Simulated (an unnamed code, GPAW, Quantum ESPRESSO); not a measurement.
# CdF2: valence-band photoemission, part 4 of 7

What would valence photoemission of CdF2 look like, and what sets its shape? Spin–orbit coupling is left out of the bands throughout.

unnamed code, Quantum ESPRESSO 7.5 and GPAW 26.7.0; DFT, LDA, plane-wave PAW, default files, scalar-relativistic (the session's first sound run).

So far, gap on the k-mesh (eV): step 2 (the base run, LDA) 2.81; step 3 (with PBEsol) 2.94; step 4 (a coarser DOS mesh, LDA) 2.81; step 5 (the same cell in Quantum ESPRESSO) 2.76.

## Step 6: Quantum ESPRESSO: denser mesh

Level of this step: DFT, LDA, plane waves, ultrasoft GBRV pseudopotentials, scalar-relativistic (Quantum ESPRESSO).

The levels for the density of states are solved on the fixed potential, without another SCF cycle.

nscf.in

```
&control
  calculation = 'nscf'
  prefix = 'pes'
  outdir = './tmp'
  pseudo_dir = './pp'
  verbosity = 'high'
/
&system
  ibrav = 0
  nat = 3
  ntyp = 2
  ecutwfc = 40.0
  ecutrho = 200.0
  occupations = 'smearing'
  nbnd = 23
  smearing = 'fd'
  degauss = 0.00147
/
&electrons
  conv_thr = 3e-09
  mixing_beta = 0.5
  electron_maxstep = 120
  diago_full_acc = .true.
/
ATOMIC_SPECIES
Cd 112.4140 cd_lda_v1.uspp.F.UPF
F 18.9984 f_lda_v1.4.uspp.F.UPF
CELL_PARAMETERS angstrom
 0.000000000 2.694000000 2.694000000
 2.694000000 0.000000000 2.694000000
 2.694000000 2.694000000 0.000000000
ATOMIC_POSITIONS crystal
Cd 0.000000000 0.000000000 0.000000000
F 0.750000000 0.750000000 0.750000000
F 0.250000000 0.250000000 0.250000000
K_POINTS automatic
14 14 14 0 0 0
```

The run is started by

```
OMP_NUM_THREADS=1 mpirun -n 2 pw.x -nk 2 -in nscf.in > nscf.out
```

Output:

```text
[banner, memory and clock lines left out]
Program PWSCF v.7.5 starts

          URL

     Atomic positions and unit cell read from directory:
     ./tmp/pes.save/

     Message from routine setup:
     using ibrav=0 with symmetry is DISCOURAGED, use correct ibrav instead

     G-vector sticks info

     bravais-lattice index     =            0
     lattice parameter (alat)  =       7.1997  a.u.
     unit-cell volume          =     263.8878 (a.u.)^3
     number of atoms/cell      =            3
     number of atomic types    =            2
     number of electrons       =        26.00
     number of Kohn-Sham states=           23
     kinetic-energy cutoff     =      40.0000  Ry
     charge density cutoff     =     200.0000  Ry
     Exchange-correlation=  SLA  PZ   NOGX NOGC
                           (   1   1   0   0   0   0   0)

     celldm(1)=   7.199651  celldm(2)=   0.000000  celldm(3)=   0.000000
     celldm(4)=   0.000000  celldm(5)=   0.000000  celldm(6)=   0.000000

     crystal axes: (cart. coord. in units of alat)
               a(1) = (   0.000000   0.707107   0.707107 )
               a(2) = (   0.707107   0.000000   0.707107 )
               a(3) = (   0.707107   0.707107   0.000000 )

     reciprocal axes: (cart. coord. in units 2 pi/alat)
               b(1) = ( -0.707107  0.707107  0.707107 )
               b(2) = (  0.707107 -0.707107  0.707107 )
               b(3) = (  0.707107  0.707107 -0.707107 )

     PseudoPot. # 1 for Cd read from file:
     ./pp/cd_lda_v1.uspp.F.UPF
     Pseudo is Ultrasoft + core correction, Zval = 12.0
     Generated by new atomic code, or converted to UPF format
     Using radial grid of  889 points,  6 beta functions with:
                l(1) =   0
                l(2) =   0
                l(3) =   1
                l(4) =   1
                l(5) =   2
                l(6) =   2
     Q(r) pseudized with  6 coefficients,  rinner =    1.000   1.000   1.000
                                                       1.000   1.000

     PseudoPot. # 2 for F  read from file:
     ./pp/f_lda_v1.4.uspp.F.UPF
     Pseudo is Ultrasoft, Zval =  7.0
     Generated by new atomic code, or converted to UPF format
     Using radial grid of  799 points,  4 beta functions with:
                l(1) =   0
                l(2) =   0
                l(3) =   1
                l(4) =   1
     Q(r) pseudized with  8 coefficients,  rinner =    0.950   0.950   0.950

     atomic species   valence    mass     pseudopotential
     Cd               12.00   112.41400     Cd( 1.00)
     F                 7.00    18.99840     F ( 1.00)

     48 Sym. Ops., with inversion, found

                                    s                        frac. trans.

      isym =  1     identity

 cryst.   s( 1) = (     1          0          0      )
                  (     0          1          0      )
                  (     0          0          1      )

 cart.    s( 1) = (  1.0000000 -0.0000000  0.0000000 )
                  ( -0.0000000  1.0000000  0.0000000 )
                  ( -0.0000000  0.0000000  1.0000000 )

      isym =  2     180 deg rotation - cart. axis [0,0,1]

 cryst.   s( 2) = (     0          1         -1      )
                  (     1          0         -1      )
                  (     0          0         -1      )

 cart.    s( 2) = ( -1.0000000  0.0000000  0.0000000 )
                  (  0.0000000 -1.0000000  0.0000000 )
                  (  0.0000000 -0.0000000  1.0000000 )

      isym =  3     180 deg rotation - cart. axis [0,1,0]

 cryst.   s( 3) = (     0         -1          1      )
                  (     0         -1          0      )
                  (     1         -1          0      )

 cart.    s( 3) = ( -1.0000000 -0.0000000 -0.0000000 )
                  (  0.0000000  1.0000000 -0.0000000 )
                  (  0.0000000  0.0000000 -1.0000000 )

      isym =  4     180 deg rotation - cart. axis [1,0,0]

 cryst.   s( 4) = (    -1          0          0      )
                  (    -1          0          1      )
                  (    -1          1          0      )

 cart.    s( 4) = (  1.0000000  0.0000000 -0.0000000 )
                  ( -0.0000000 -1.0000000 -0.0000000 )
                  ( -0.0000000 -0.0000000 -1.0000000 )

      isym =  5     180 deg rotation - cart. axis [1,1,0]

 cryst.   s( 5) = (    -1          0          1      )
[...]
cart.    s( 5) = ( -0.0000000  1.0000000 -0.0000000 )
[...]
isym =  6     180 deg rotation - cart. axis [1,-1,0]

 cryst.   s( 6) = (     0         -1          0      )
[...]
cart.    s( 6) = (  0.0000000 -1.0000000 -0.0000000 )
[...]
isym =  7      90 deg rotation - cart. axis [0,0,-1]

 cryst.   s( 7) = (     0          1          0      )
[...]
cart.    s( 7) = (  0.0000000  1.0000000  0.0000000 )
[...]
isym =  8      90 deg rotation - cart. axis [0,0,1]

 cryst.   s( 8) = (     1          0         -1      )
[...]
cart.    s( 8) = ( -0.0000000 -1.0000000  0.0000000 )
[...]
isym =  9     180 deg rotation - cart. axis [1,0,1]

 cryst.   s( 9) = (    -1          1          0      )
[...]
cart.    s( 9) = (  0.0000000  0.0000000  1.0000000 )
[...]
isym = 10     180 deg rotation - cart. axis [-1,0,1]

 cryst.   s(10) = (     0          0         -1      )
[...]
cart.    s(10) = ( -0.0000000  0.0000000 -1.0000000 )
[...]
isym = 11      90 deg rotation - cart. axis [0,1,0]

 cryst.   s(11) = (     0          0          1      )
[...]
cart.    s(11) = ( -0.0000000 -0.0000000  1.0000000 )
[...]
isym = 12      90 deg rotation - cart. axis [0,-1,0]

 cryst.   s(12) = (     1         -1          0      )
[...]
cart.    s(12) = (  0.0000000 -0.0000000 -1.0000000 )
[...]
isym = 13     180 deg rotation - cart. axis [0,1,1]

 cryst.   s(13) = (     1          0          0      )
[...]
cart.    s(13) = ( -1.0000000  0.0000000 -0.0000000 )
[...]
isym = 14     180 deg rotation - cart. axis [0,1,-1]

 cryst.   s(14) = (    -1          0          0      )
[...]
cart.    s(14) = ( -1.0000000 -0.0000000  0.0000000 )
[...]
isym = 15      90 deg rotation - cart. axis [-1,0,0]

 cryst.   s(15) = (     0         -1          1      )
[...]
cart.    s(15) = (  1.0000000 -0.0000000 -0.0000000 )
[...]
occupation numbers
[...]
0.0000   0.0000   0.0000   0.0000   0.0000   0.0000   0.0000

          k = 0.3030 0.3030-0.3030 (  1143 PWs)   bands (ev):

[...]
18.3468  22.2721  22.2721  22.6928  25.2800  27.3677  27.3677

     occupation numbers
[...]
0.0000   0.0000   0.0000   0.0000   0.0000   0.0000   0.0000

          k =-0.3536-0.3536 0.3536 (  1158 PWs)   bands (ev):

[...]
18.4547  22.2184  22.2184  22.5652  25.1961  27.3703  27.3703

     occupation numbers
[...]
0.0000   0.0000   0.0000   0.0000   0.0000   0.0000   0.0000

          k = 0.1010-0.0000 0.0000 (  1135 PWs)   bands (ev):

[...]
occupation numbers
[...]
k = 0.1515 0.0505-0.0505 (  1133 PWs)   bands (ev):

[...]
occupation numbers
[...]
k = 0.2020 0.1010-0.1010 (  1131 PWs)   bands (ev):

[...]
occupation numbers
[...]
k = 0.2525 0.1515-0.1515 (  1125 PWs)   bands (ev):

[...]
occupation numbers
[...]
k = 0.3030 0.2020-0.2020 (  1130 PWs)   bands (ev):

[...]
occupation numbers
[...]
k = 0.3536 0.2525-0.2525 (  1126 PWs)   bands (ev):

[...]
occupation numbers
[...]
k =-0.3030-0.4041 0.4041 (  1134 PWs)   bands (ev):

[...]
occupation numbers
[...]
k =-0.2525-0.3536 0.3536 (  1128 PWs)   bands (ev):

[...]
occupation numbers
[...]
k =-0.2020-0.3030 0.3030 (  1132 PWs)   bands (ev):

[...]
k =-0.1515-0.2525 0.2525 (  1127 PWs)   bands (ev):

[...]
k =-0.1010-0.2020 0.2020 (  1124 PWs)   bands (ev):

[...]
k =-0.0505-0.1515 0.1515 (  1141 PWs)   bands (ev):

[...]
k = 0.0000-0.1010 0.1010 (  1135 PWs)   bands (ev):

[...]
k = 0.2020-0.0000 0.0000 (  1138 PWs)   bands (ev):

[...]
k = 0.2525 0.0505-0.0505 (  1134 PWs)   bands (ev):

[...]
k = 0.3030 0.1010-0.1010 (  1118 PWs)   bands (ev):

[...]
k = 0.3536 0.1515-0.1515 (  1120 PWs)   bands (ev):

[...]
k = 0.4041 0.2020-0.2020 (  1123 PWs)   bands (ev):

[...]
k =-0.2525-0.4546 0.4546 (  1129 PWs)   bands (ev):

[...]
k =-0.2020-0.4041 0.4041 (  1136 PWs)   bands (ev):

[...]
k =-0.1515-0.3536 0.3536 (  1130 PWs)   bands (ev):

[...]
k =-0.1010-0.3030 0.3030 (  1122 PWs)   bands (ev):

[...]
k =-0.0505-0.2525 0.2525 (  1122 PWs)   bands (ev):

[...]
k =-0.0000-0.2020 0.2020 (  1133 PWs)   bands (ev):

[...]
k = 0.3030-0.0000 0.0000 (  1118 PWs)   bands (ev):

[...]
k = 0.3536 0.0505-0.0505 (  1119 PWs)   bands (ev):

[...]
k =-0.2020-0.5051 0.5051 (  1123 PWs)   bands (ev):

[...]
k =-0.1515-0.4546 0.4546 (  1129 PWs)   bands (ev):

[...]
k =-0.1010-0.4041 0.4041 (  1126 PWs)   bands (ev):

[...]
k = 0.4041-0.0000 0.0000 (  1110 PWs)   bands (ev):

[...]
k = 0.0000-0.4041 0.4041 (  1123 PWs)   bands (ev):

[...]
k = 0.5556 0.0505-0.0505 (  1118 PWs)   bands (ev):

[...]
k = 0.0000-0.5051 0.5051 (  1135 PWs)   bands (ev):

[...]
k = 0.6061-0.0000 0.0000 (  1130 PWs)   bands (ev):

[...]
k =-0.7071 0.0000 0.0000 (  1138 PWs)   bands (ev):

[...]
k = 0.2020 0.1010 0.0000 (  1132 PWs)   bands (ev):

[...]
k = 0.2525 0.1515-0.0505 (  1130 PWs)   bands (ev):

[...]
k = 0.3030 0.2020-0.1010 (  1124 PWs)   bands (ev):

[...]
k = 0.3536 0.2525-0.1515 (  1130 PWs)   bands (ev):

[...]
k = 0.3030 0.1010 0.0000 (  1127 PWs)   bands (ev):

[...]
k = 0.3536 0.1515-0.0505 (  1123 PWs)   bands (ev):

[...]
k = 0.4041 0.2020-0.1010 (  1126 PWs)   bands (ev):

[...]
k = 0.4041 0.1010-0.0000 (  1125 PWs)   bands (ev):

[...]
k = 0.4546 0.1515-0.0505 (  1124 PWs)   bands (ev):

[...]
k = 0.5051 0.1010 0.0000 (  1121 PWs)   bands (ev):

[...]
k = 0.0000-0.4041 0.5051 (  1128 PWs)   bands (ev):

[...]
k = 0.0000-0.5051 0.6061 (  1129 PWs)   bands (ev):

[...]
k =-0.7071 0.1010 0.0000 (  1130 PWs)   bands (ev):

[...]
k = 0.4041 0.2020 0.0000 (  1131 PWs)   bands (ev):

[...]
k =-0.1515-0.4546 0.6566 (  1128 PWs)   bands (ev):

[...]
k =-0.1010-0.4041 0.6061 (  1128 PWs)   bands (ev):

[...]
k =-0.0505-0.3536 0.5556 (  1127 PWs)   bands (ev):

[...]
k =-0.0000-0.3030 0.5051 (  1126 PWs)   bands (ev):

[...]
occupation numbers
[...]
k =-0.1010-0.5051 0.7071 (  1124 PWs)   bands (ev):

[...]
occupation numbers
[...]
k =-0.0505-0.4546 0.6566 (  1132 PWs)   bands (ev):

[...]
occupation numbers
[...]
k = 0.0000-0.4041 0.6061 (  1127 PWs)   bands (ev):

[...]
occupation numbers
[...]
k =-0.7071 0.2020-0.0000 (  1134 PWs)   bands (ev):

[...]
17.1348  19.2709  24.4692  24.6716  25.2281  27.7141  30.7653

     occupation numbers
[...]
0.0000   0.0000   0.0000   0.0000   0.0000   0.0000   0.0000

          k =-0.1010-0.4041 0.7071 (  1131 PWs)   bands (ev):

[...]
16.3673  19.9943  23.2675  25.1302  25.4945  28.5072  28.7446

     occupation numbers
[...]
0.0000   0.0000   0.0000   0.0000   0.0000   0.0000   0.0000

          k =-0.0505-0.3536 0.6566 (  1130 PWs)   bands (ev):

   -15.4956 -15.4920  -0.6943  -0.3486  -0.2684  -0.0878  -0.0260   0.8113
     1.7637   2.7302   2.7855   3.7264   4.3256  12.0654  14.9527  15.8233
    16.2265  20.1515  23.1676  25.2532  25.2549  28.7095  28.8593

     occupation numbers
     1.0000   1.0000   1.0000   1.0000   1.0000   1.0000   1.0000   1.0000
     1.0000   1.0000   1.0000   1.0000   1.0000   0.0000   0.0000   0.0000
     0.0000   0.0000   0.0000   0.0000   0.0000   0.0000   0.0000

          k =-0.7071 0.3030-0.0000 (  1134 PWs)   bands (ev):

   -15.5248 -15.4598  -0.7266  -0.2746  -0.2405  -0.1371  -0.0409   0.8157
     1.7188   2.4657   3.0853   3.7086   4.3460  12.1224  15.2392  15.4338
    16.1815  20.0516  23.4407  24.9969  25.2463  28.5280  29.5647

     occupation numbers
     1.0000   1.0000   1.0000   1.0000   1.0000   1.0000   1.0000   1.0000
     1.0000   1.0000   1.0000   1.0000   1.0000   0.0000   0.0000   0.0000
     0.0000   0.0000   0.0000   0.0000   0.0000   0.0000   0.0000

     the Fermi energy is     6.1332 ev
     (compare with:     5.9893 eV, computed in scf)

     XML data file, pseudopotentials, collected wavefunctions

```

This step gave:

| Property | Result |
| --- | --- |
| Fermi energy | 6.133 eV |

[end of part 4 of 7]

[Logs are printed without paths, hosts, clocks, repeated set-up lines and the standing remarks that a program may print on its own settings, such as how far it seeks lower states.]

[Hosts, paths, dates, database ids (printed as entryN), source tags and the programs' standing remarks are cut or masked in the printed files.]

[Maps of the electrostatic potential energy from the unnamed code leave out the sawtooth potential of an applied field or a dipole correction, so their vacuum need not be flat; work functions include it.]

[Peak lists hold at most the 14 tallest peaks of each spectrum; further lines can be left out.]
